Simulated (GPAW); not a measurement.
**Core-hole calculation of the Se K edge in Li2Se (Fm-3m)**

Aim: the near-edge shape at the Se K edge of Li2Se (Fm-3m), and what the core hole does to it.

Calculated with GPAW 26.7.0; X-ray absorption from dipole matrix elements to empty bands, plane-wave PAW PBE.

### 1. The starting structure

Symmetry: Fm-3m, No. 225, cubic system. The conventional cell has a = 6.005 Å, b = 6.005 Å, c = 6.005 Å, α = 90.00°, β = 90.00°, γ = 90.00°. Nearest to Se lie 8 Li at 2.60 Å. Nearest to Li lie 4 Se at 2.60 Å. Farther neighbours and most contacts between anions are not listed.

Coordinates:

```cif
data_structure
_symmetry_space_group_name_H-M 'P 1'
_symmetry_Int_Tables_number 1
_cell_length_a 4.2462
_cell_length_b 4.2462
_cell_length_c 4.2462
_cell_angle_alpha 60.000
_cell_angle_beta 60.000
_cell_angle_gamma 60.000
_cell_volume 54.14
loop_
_atom_site_label
_atom_site_type_symbol
_atom_site_fract_x
_atom_site_fract_y
_atom_site_fract_z
_atom_site_occupancy
Se1 Se 0.00000 0.00000 0.00000 1
Li2 Li 0.75000 0.75000 0.75000 1
Li3 Li 0.25000 0.25000 0.25000 1
```

### 2. The field without a hole

A plain self-consistent run shows whether there is a gap, which decides the set-up of the core-hole run.

Contents of scf.py:

```python
import numpy as np
from ase import Atoms
from ase.parallel import parprint, paropen
from gpaw import GPAW, PW, FermiDirac, Mixer, MixerDif, setup_paths
from gpaw.test import gen
setup_paths.insert(0, '.')
gen('Se', name='nch1s', xcname='PBE', corehole=(1, 0, 0), write_xml=True)
from gpaw.mpi import world
world.barrier()

atoms = Atoms('SeLi2',
    cell=[[0, 3.0025, 3.0025],
     [3.0025, 0, 3.0025],
     [3.0025, 3.0025, 0]],
    scaled_positions=[[0, 0, 0],
     [0.75, 0.75, 0.75],
     [0.25, 0.25, 0.25]],
    pbc=True)
atoms.calc = calc = GPAW(legacy_gpaw=True, mode=PW(500, force_complex_dtype=True), xc='PBE', setups={0: 'nch1s'},
    kpts={'size': (7, 7, 7), 'gamma': True}, occupations=FermiDirac(0.05),
    charge=0, mixer=Mixer(0.1, 5, 50), maxiter=150,
    convergence={'density': 0.0001, 'eigenstates': 1e-6}, txt='scf.txt')
energy = atoms.get_potential_energy() + calc.get_reference_energy()
ef = calc.get_fermi_level()
out = dict(energy=energy, fermi=ef, forces=atoms.get_forces().tolist())
parprint(f'all-electron energy {energy:.4f} eV, Fermi level {ef:.4f} eV')
ev = np.array([[calc.get_eigenvalues(k, s) for k in range(len(calc.get_ibz_k_points()))] for s in range(calc.get_number_of_spins())])
out['homo'], out['lumo'], out['counts'] = ev[ev < ef].max(), ev[ev > ef].min(), sorted(set((ev < ef).sum((0, 2)).tolist()))
out['filled'] = (ev[:, 0] < ef).sum(1).tolist()
import json
with paropen('out.json', 'w') as f:
    json.dump(out, f)
```

Started as:

```bash
$ OMP_NUM_THREADS=1 mpirun -n 4 gpaw python scf.py
```

Numbers of over 12 decimals in the logs are rounded to 6 here.

Log:

```text
Input parameters:
  convergence: {density: 0.0001,
                eigenstates: 1e-06}
  kpts: {gamma: True,
         size: (7, 7, 7)}
  maxiter: 150
  mixer: {backend: pulay,
          beta: 0.1,
          method: separate,
          nmaxold: 5,
          weight: 50}
  mode: {ecut: 500.0,
         force_complex_dtype: True,
         name: pw}
  occupations: {fixmagmom: False,
                name: fermi-dirac,
                width: 0.05}
  setups: {0: nch1s}
  xc: PBE

Initialize ...

[... PAW data sets ...]

Reference energy: -66509.108617  # eV

Spin-paired calculation

[... convergence settings ...]
Symmetries present (total): 48
  [... symmetry matrices ...]

343 k-points: 7 x 7 x 7 Monkhorst-Pack grid
20 k-points in the irreducible part of the Brillouin zone
       k-points in crystal coordinates                weights
   0:     0.00000000    0.00000000    0.00000000          1/343
   1:     0.14285714    0.14285714    0.00000000          6/343
   2:     0.14285714    0.14285714    0.14285714          8/343
   3:     0.28571429    0.14285714    0.14285714         12/343
   4:     0.28571429    0.28571429    0.00000000          6/343
   5:     0.28571429    0.28571429    0.14285714         24/343
   6:     0.28571429    0.28571429    0.28571429          8/343
   7:     0.42857143   -0.28571429   -0.28571429         12/343
   8:     0.42857143    0.28571429   -0.42857143         48/343
   9:     0.42857143    0.28571429   -0.28571429         24/343
          ...
  19:     0.42857143    0.42857143    0.42857143          8/343

Wave functions: Plane wave expansion
  Cutoff energy: 500.000 eV
  Number of coefficients (min, max): 1362, 1392
  Pulay-stress correction: 0.000000 eV/Ang^3 (de/decut=0.000000)
  Using FFTW library
  Wavefunction extrapolation:
    Improved wavefunction reuse through dual PAW basis

Occupation numbers: Fermi-Dirac:
  width: 0.0500  # eV

Eigensolver
   Davidson(niter=2)

Densities:
  Coarse grid: 24*24*24 grid
  Fine grid: 48*48*48 grid
  Total Charge: 0.000000

Density mixing:
  Method: separate
  Backend: pulay
  Linear mixing parameter: 0.1
  old densities: 5
  Width of damping distribution: 1.1
  Damping of long wavelength oscillations: 50

[... Hamiltonian set-up ...]
Number of atoms: 3
Number of atomic orbitals: 12
Number of bands in calculation: 9
Number of valence electrons: 8
Bands to converge: occupied

... initialized

Initializing position-dependent things.

Density initialized from atomic densities
Creating initial wave functions:
  9 bands from LCAO basis set

                     Li

            Li

       Se

Atomic positions and initial magnetic moments

Positions:
   0 Se     0.000000    0.000000    0.000000    ( 0.0000,  0.0000,  0.0000)
   1 Li     4.503750    4.503750    4.503750    ( 0.0000,  0.0000,  0.0000)
   2 Li     1.501250    1.501250    1.501250    ( 0.0000,  0.0000,  0.0000)

Unit cell:
           periodic     x           y           z      points  spacing
  1. axis:    yes    0.000000    3.002500    3.002500    24     0.1445
  2. axis:    yes    3.002500    0.000000    3.002500    24     0.1445
  3. axis:    yes    3.002500    3.002500    0.000000    24     0.1445

  Lengths:   4.246176   4.246176   4.246176
  Angles:   60.000000  60.000000  60.000000

Effective grid spacing dv^(1/3) = 0.1576

iter:   1   -11.125312
iter:   2   -11.109023   -2.09  -1.00
iter:   3   -11.079256   -2.33  -1.04
iter:   4   -11.082530   -3.09  -1.51
iter:   5   -11.082617c  -3.40  -1.78
iter:   6   -11.082562c  -4.55  -2.79
iter:   7   -11.082624c  -5.01  -2.72
iter:   8   -11.082611c  -5.55  -3.07
iter:   9   -11.082611c  -6.46c -3.93
iter:  10   -11.082611c  -6.65c -3.95
iter:  11   -11.082611c  -7.49c -4.31c

Converged after 11 iterations.

Dipole moment: (-0.000000, -0.000000, -0.000000) |e|*Ang

Energy contributions relative to reference atoms: (reference = -66509.108617)

Kinetic:        +14.755244
Potential:      -14.418018
External:        +0.000000
XC:             -11.375399
Entropy (-ST):   -0.000000
Local:           -0.044438
SIC:             +0.000000
--------------------------
Free energy:    -11.082611
Extrapolated:   -11.082611

Showing only first 2 kpts
 Kpt  Band  Eigenvalues  Occupancy
  0     2      1.69631    2.00000
  0     3      1.69631    2.00000
  0     4      5.07758    0.00000
  0     5      7.32085    0.00000

  1     2      1.34278    2.00000
  1     3      1.34278    2.00000
  1     4      5.85442    0.00000
  1     5      7.42454    0.00000

Fermi level: 2.91146

Gap: 3.108 eV
Transition (v -> c):
  (s=0, k=0, n=3, [0.00, 0.00, 0.00]) -> (s=0, k=16, n=4, [0.43, 0.43, 0.00])
Direct/indirect transitions are different
Direct gap: 3.381 eV
Transition at: (s=0, k=0, n=3, [0.00, 0.00, 0.00])

Forces in eV/Ang:
  0 Se    0.00000    0.00000   -0.00000
  1 Li    0.00000    0.00000    0.00000
  2 Li    0.00000    0.00000    0.00000
Scalar-relativistic atomic PBE calculation for Se (Selenium, Z=34)
Core hole in 1s state (1s occupation: 2.0)
600 radial gridpoints.
|------------------------------------------------|
|------------------------------------------------|
[... the atom generator's iteration count ...]

Energy contributions:
-------------------------
Kinetic:    +2477.789467
XC:           -87.790224
Potential:  -4819.259293
-------------------------
Total:      -2429.260050

state      eigenvalue         ekin         rmax
-----------------------------------------------
1s^2.0 :  -459.242753   587.200225        0.029
2s^2.0 :   -59.035804   114.329805        0.165
2p^6.0 :   -51.951958   111.151680        0.132
3s^2.0 :    -7.842399    26.895981        0.502
3p^6.0 :    -5.622421    24.303443        0.500
3d^10.0:    -1.952373    19.200755        0.453
4s^2.0 :    -0.634914     3.625453        1.511
4p^4.0 :    -0.239319     2.237064        1.809
-----------------------------------------------
(units: Bohr and Hartree)

Generating PAW setup
Kinetic energy of the core from tauc = 2492.234147824937
Cutoffs:
rc(s)=1.600
rc(p)=1.900
rc(d)=1.600
rc(vbar)=1.440
rc(comp)=1.600
rc(nct)=1.900

Kinetic energy of the core states: 2461.590304
Charge: 0.0
Core electrons: 28.0
Valence electrons: 6.0
Pseudo-core charge: 1.078259
Shape function alpha=3.906
Pseudo-electron charge 7.368440
state    eigenvalue         norm
--------------------------------
4s(2) :    -0.634914     1.091049
*s    :     0.365086
4p(4) :    -0.239319     1.027021
*p    :     0.760681
*d    :     0.000000
--------------------------------

Diagonalizing with gridspacing h=0.050

state   all-electron     PAW
-------------------------------
4s:      -0.634914    -0.635422
4p:      -0.239319    -0.239692
*d:                    0.039336
*f:                    0.072876
-------------------------------
all-electron energy -66520.1912 eV, Fermi level 2.9115 eV
```

The job ended after 4 s (4 MPI ranks of Intel Xeon 6975P-C (Granite Rapids), shared host; peak memory 0.18 GiB; 15 s of CPU time).

The mesh shows a gap of 3.11 eV, so the hole is first treated in a charged cell, without the excited electron.

### 3. Spectrum without a core hole, Se atom 1

This cheap baseline ignores the attraction of the hole: it shows the absorber's empty states as they are in the ground state. The data set with a hole of occupation 0 only carries the core orbital.

The absorber has 8 Li at 2.60 Å (cubic, site symmetry m-3m).

Contents of xas.py:

```python
import numpy as np
from ase import Atoms
from ase.parallel import parprint, paropen
from gpaw import GPAW, PW, FermiDirac, Mixer, MixerDif, setup_paths
from gpaw.test import gen
setup_paths.insert(0, '.')
gen('Se', name='nch1s', xcname='PBE', corehole=(1, 0, 0), write_xml=True)
from gpaw.mpi import world
world.barrier()

atoms = Atoms('SeLi2',
    cell=[[0, 3.0025, 3.0025],
     [3.0025, 0, 3.0025],
     [3.0025, 3.0025, 0]],
    scaled_positions=[[0, 0, 0],
     [0.75, 0.75, 0.75],
     [0.25, 0.25, 0.25]],
    pbc=True)
atoms.calc = calc = GPAW(legacy_gpaw=True, mode=PW(500, force_complex_dtype=True), xc='PBE', setups={0: 'nch1s'},
    kpts={'size': (7, 7, 7), 'gamma': True}, occupations=FermiDirac(0.02),
    charge=0, mixer=Mixer(0.1, 5, 50), maxiter=150,
    convergence={'density': 0.0001, 'eigenstates': 1e-6}, txt='scf.txt')
energy = atoms.get_potential_energy() + calc.get_reference_energy()
ef = calc.get_fermi_level()
out = dict(energy=energy, fermi=ef, forces=atoms.get_forces().tolist())
parprint(f'all-electron energy {energy:.4f} eV, Fermi level {ef:.4f} eV')
ev = np.array([[calc.get_eigenvalues(k, s) for k in range(len(calc.get_ibz_k_points()))] for s in range(calc.get_number_of_spins())])
out['homo'], out['lumo'], out['counts'] = ev[ev < ef].max(), ev[ev > ef].min(), sorted(set((ev < ef).sum((0, 2)).tolist()))
out['filled'] = (ev[:, 0] < ef).sum(1).tolist()

from ase.units import Ha
from gpaw.xas import dipole_matrix_elements
nb = int(calc.get_number_of_electrons() / 2) + 36
top = nb
nscf = calc.fixed_density(kpts={'size': (6, 6, 6), 'gamma': True},
    convergence={'eigenstates': 1.0}, txt='nscf.txt')
nscf.diagonalize_full_hamiltonian(nbands=nb)
cell = atoms.cell.array
ops = [cell.T @ U.T @ np.linalg.inv(cell.T) for U in nscf.wfs.kd.symmetry.op_scc]
filled = [4]  # bands filled in the ground state, by spin
E = np.arange(-25, 34, 0.1)
fwhm = np.interp(E, [4, 25], [2.33, 3.5])
Y, X, zero, highest = 0, 0, 1e9, 1e9
for spin in range(nscf.get_number_of_spins()):
    wfs = nscf.wfs
    mine = wfs.bd.get_slice()  # this rank's bands
    A = dipole_matrix_elements(wfs.setups[0])
    eps = np.zeros((wfs.kd.nibzkpts, nb))
    d = np.zeros((3, A.shape[1], wfs.kd.nibzkpts, nb), complex)
    for kpt in wfs.kpt_u:
        if kpt.s == spin and 0 in kpt.P_ani:
            eps[kpt.k, mine] = kpt.eps_n * Ha
            d[:, :, kpt.k, mine] = (kpt.weight * wfs.nspins / 2) ** 0.5 * np.inner(A, kpt.P_ani[0])
    world.sum(eps)
    world.sum(d)
    T = np.einsum('amkn,bmkn->abkn', d, d.conj()).real
    T = sum(np.einsum('ai,ijkn,bj->abkn', R, T, R) for R in ops) / len(ops)
    empty = np.ones_like(eps, bool) & (np.arange(nb) >= filled[spin])
    zero, highest = min(zero, eps[empty].min()), min(highest, eps[:, top - 1].min())
    lines = [(eps, T, empty)] if spin == 0 else lines + [(eps, T, empty)]
for eps, T, empty in lines:
    f = np.einsum('aakn->akn', T).reshape(3, -1)
    x = eps.ravel() - zero
    w = np.interp(x, E, fwhm) / 2.35482
    g = np.exp(-0.5 * ((E[:, None] - x) / w) ** 2) / (w * (2 * np.pi) ** 0.5)
    Y = Y + (f * empty.ravel()) @ g.T
    X = X + (f * ~empty.ravel()) @ g.T
out.update(E=E.round(2).tolist(), xas=Y.tolist(), xes=X.tolist(), zero=zero, valid=highest - zero, nk=len(eps), nb=nb)
for i in range(0, len(E), 10):
    parprint(f'{E[i]:7.2f}', *(f'{v:10.3e}' for v in Y[:, i]))
import json
with paropen('out.json', 'w') as f:
    json.dump(out, f)
```

Started as:

```bash
$ OMP_NUM_THREADS=1 mpirun -n 4 gpaw python xas.py
```

Log:

```text
Input parameters:
  convergence: {density: 0.0001,
                eigenstates: 1e-06}
  kpts: {gamma: True,
         size: (7, 7, 7)}
  maxiter: 150
  mixer: {backend: pulay,
          beta: 0.1,
          method: separate,
          nmaxold: 5,
          weight: 50}
  mode: {ecut: 500.0,
         force_complex_dtype: True,
         name: pw}
  occupations: {fixmagmom: False,
                name: fermi-dirac,
[...]
*p    :     0.760681
*d    :     0.000000
--------------------------------

Diagonalizing with gridspacing h=0.050

state   all-electron     PAW
-------------------------------
4s:      -0.634914    -0.635422
4p:      -0.239319    -0.239692
*d:                    0.039336
*f:                    0.072876
-------------------------------
all-electron energy -66520.1912 eV, Fermi level 2.9115 eV
[...]
32.00  9.511e-08  9.511e-08  9.511e-08
  33.00  9.620e-08  9.620e-08  9.620e-08
[key lines of the parts left out:]
Converged after 11 iterations.
Dipole moment: (-0.000000, -0.000000, -0.000000) |e|*Ang
Free energy:    -11.082611
Fermi level: 2.91146
```

Wall time 17 s (4 MPI ranks); peak memory 0.42 GiB.

The Se K spectrum, Se atom 1, no core hole (energy from the lowest empty level; intensity scaled to a mean of 1 over the first 20 eV):

| E (eV) | intensity |
| --- | --- |
| -2.0 | 0.00 |
| -1.4 | 0.01 |
| -0.8 | 0.02 |
| -0.2 | 0.07 |
| 0.4 | 0.16 |
| 1.0 | 0.30 |
| 1.6 | 0.46 |
| 2.2 | 0.62 |
| 2.8 | 0.77 |
| 3.4 | 0.95 |
| 4.0 | 1.16 |
| 4.6 | 1.39 |
| 5.2 | 1.60 |
| 5.8 | 1.67 |
| 6.4 | 1.59 |
| 7.0 | 1.48 |
| 7.6 | 1.40 |
| 8.2 | 1.29 |
| 8.8 | 1.11 |
| 9.4 | 0.96 |
| 10.0 | 0.94 |
| 10.6 | 1.04 |
| 11.2 | 1.19 |
| 11.8 | 1.28 |
| 12.4 | 1.25 |
| 13.0 | 1.13 |
| 13.6 | 0.98 |
| 14.2 | 0.86 |
| 14.8 | 0.81 |
| 15.4 | 0.79 |
| 16.0 | 0.79 |
| 16.6 | 0.80 |
| 17.2 | 0.84 |
| 17.8 | 0.87 |
| 18.4 | 0.88 |
| 19.0 | 0.85 |
| 19.6 | 0.81 |
| 20.2 | 0.77 |
| 20.8 | 0.77 |
| 21.4 | 0.79 |
| 22.0 | 0.82 |
| 22.6 | 0.83 |
| 23.2 | 0.82 |
| 23.8 | 0.77 |
| 24.4 | 0.70 |
| 25.0 | 0.62 |
| 25.6 | 0.58 |
| 26.2 | 0.59 |
| 26.8 | 0.64 |
| 27.4 | 0.73 |
| 28.0 | 0.81 |
| 28.6 | 0.88 |
| 29.2 | 0.92 |
| 29.8 | 0.94 |
| 30.4 | 0.93 |
| 31.0 | 0.93 |
| 31.6 | 0.94 |

Main maxima below 30 eV (height): 5.8 eV (1.67), 12.0 eV (1.28), 18.2 eV (0.88) and 22.8 eV (0.83). A K edge sees empty p states on the absorber.

The same matrix elements for filled bands give the Se K emission of Se atom 1 (ground-state approximation; energy from the lowest empty level, largest value 1):

| E (eV) | emission |
| --- | --- |
| -24.00 | 0.00 |
| -23.25 | 0.00 |
| -22.50 | 0.00 |
| -21.75 | 0.00 |
| -21.00 | 0.00 |
| -20.25 | 0.00 |
| -19.50 | 0.00 |
| -18.75 | 0.00 |
| -18.00 | 0.00 |
| -17.25 | 0.00 |
| -16.50 | 0.00 |
| -15.75 | 0.00 |
| -15.00 | 0.00 |
| -14.25 | 0.00 |
| -13.50 | 0.00 |
| -12.75 | 0.00 |
| -12.00 | 0.00 |
| -11.25 | 0.00 |
| -10.50 | 0.00 |
| -9.75 | 0.00 |
| -9.00 | 0.00 |
| -8.25 | 0.00 |
| -7.50 | 0.03 |
| -6.75 | 0.13 |
| -6.00 | 0.37 |
| -5.25 | 0.71 |
| -4.50 | 0.97 |
| -3.75 | 0.93 |
| -3.00 | 0.61 |
| -2.25 | 0.26 |
| -1.50 | 0.07 |
| -0.75 | 0.01 |
| 0.00 | 0.00 |
| 0.75 | 0.00 |
| 1.50 | 0.00 |
| 2.25 | 0.00 |
| 3.00 | 0.00 |

Emission maxima: -4.2 eV (1.00).

### 4. Reference energy of the supercell

The photon energy needs a difference of total energies, so the cell and mesh of the coming hole run are first run without a hole.

Changes to scf.py since step 2:

```diff
@@ -10,12 +10,21 @@
 
-atoms = Atoms('SeLi2',
-    cell=[[0, 3.0025, 3.0025],
-     [3.0025, 0, 3.0025],
-     [3.0025, 3.0025, 0]],
+atoms = Atoms('Se4Li8',
+    cell=[[0, -6.005, 0],
+     [-6.005, 0, 0],
+     [0, 0, -6.005]],
     scaled_positions=[[0, 0, 0],
+     [0.5, 0, 0.5],
+     [0, 0.5, 0.5],
+     [0.5, 0.5, 0],
+     [0.25, 0.25, 0.25],
+     [0.75, 0.25, 0.75],
+     [0.25, 0.75, 0.75],
+     [0.75, 0.75, 0.25],
      [0.75, 0.75, 0.75],
-     [0.25, 0.25, 0.25]],
+     [0.25, 0.75, 0.25],
+     [0.75, 0.25, 0.25],
+     [0.25, 0.25, 0.75]],
     pbc=True)
 atoms.calc = calc = GPAW(legacy_gpaw=True, mode=PW(500, force_complex_dtype=True), xc='PBE', setups={0: 'nch1s'},
-    kpts={'size': (7, 7, 7), 'gamma': True}, occupations=FermiDirac(0.05),
+    kpts={'size': (3, 3, 3), 'gamma': True}, occupations=FermiDirac(0.02),
     charge=0, mixer=Mixer(0.1, 5, 50), maxiter=150,
```

Started as:

```bash
$ OMP_NUM_THREADS=1 mpirun -n 4 gpaw python scf.py
```

Log:

```text
Input parameters:
  convergence: {density: 0.0001,
                eigenstates: 1e-06}
  kpts: {gamma: True,
         size: (3, 3, 3)}
  maxiter: 150
  mixer: {backend: pulay,
          beta: 0.1,
          method: separate,
          nmaxold: 5,
          weight: 50}
  mode: {ecut: 500.0,
         force_complex_dtype: True,
         name: pw}
  occupations: {fixmagmom: False,
                name: fermi-dirac,
[...]
4s(2) :    -0.634914     1.091049
*s    :     0.365086
4p(4) :    -0.239319     1.027021
*p    :     0.760681
*d    :     0.000000
--------------------------------

Diagonalizing with gridspacing h=0.050

state   all-electron     PAW
-------------------------------
4s:      -0.634914    -0.635422
4p:      -0.239319    -0.239692
*d:                    0.039336
*f:                    0.072876
-------------------------------
all-electron energy -266080.7636 eV, Fermi level 2.8454 eV
[key lines of the parts left out:]
Converged after 11 iterations.
Dipole moment: (-0.000000, -0.000000, -0.000000) |e|*Ang
Free energy:    -44.331658
Fermi level: 2.84537
```

Elapsed: 5.4 s, on 4 MPI ranks; peak memory 0.25 GiB.

Reference energy: -266080.764 eV with the cores included.

(Continued in part 2 of 3.)

[Banner, clock and machine lines of the logs are left out without a mark of their own.]

[Logs are printed without paths, hosts, clocks, repeated set-up lines and the standing remarks that a program may print on its own settings, such as how far it seeks lower states.]

[Hosts, paths, dates, database ids (printed as entryN), source tags and the programs' standing remarks are cut or masked in the printed files.]

[Lists of maxima count a maximum above −3 eV only where it reaches 4 % of the highest in the window and stands out from its surroundings by 2 % of it (1.5 % where it reaches 55 %); shoulders and weaker maxima are passed over, and of the rest the first, up to two pre-edge ones and the few strongest are named.]
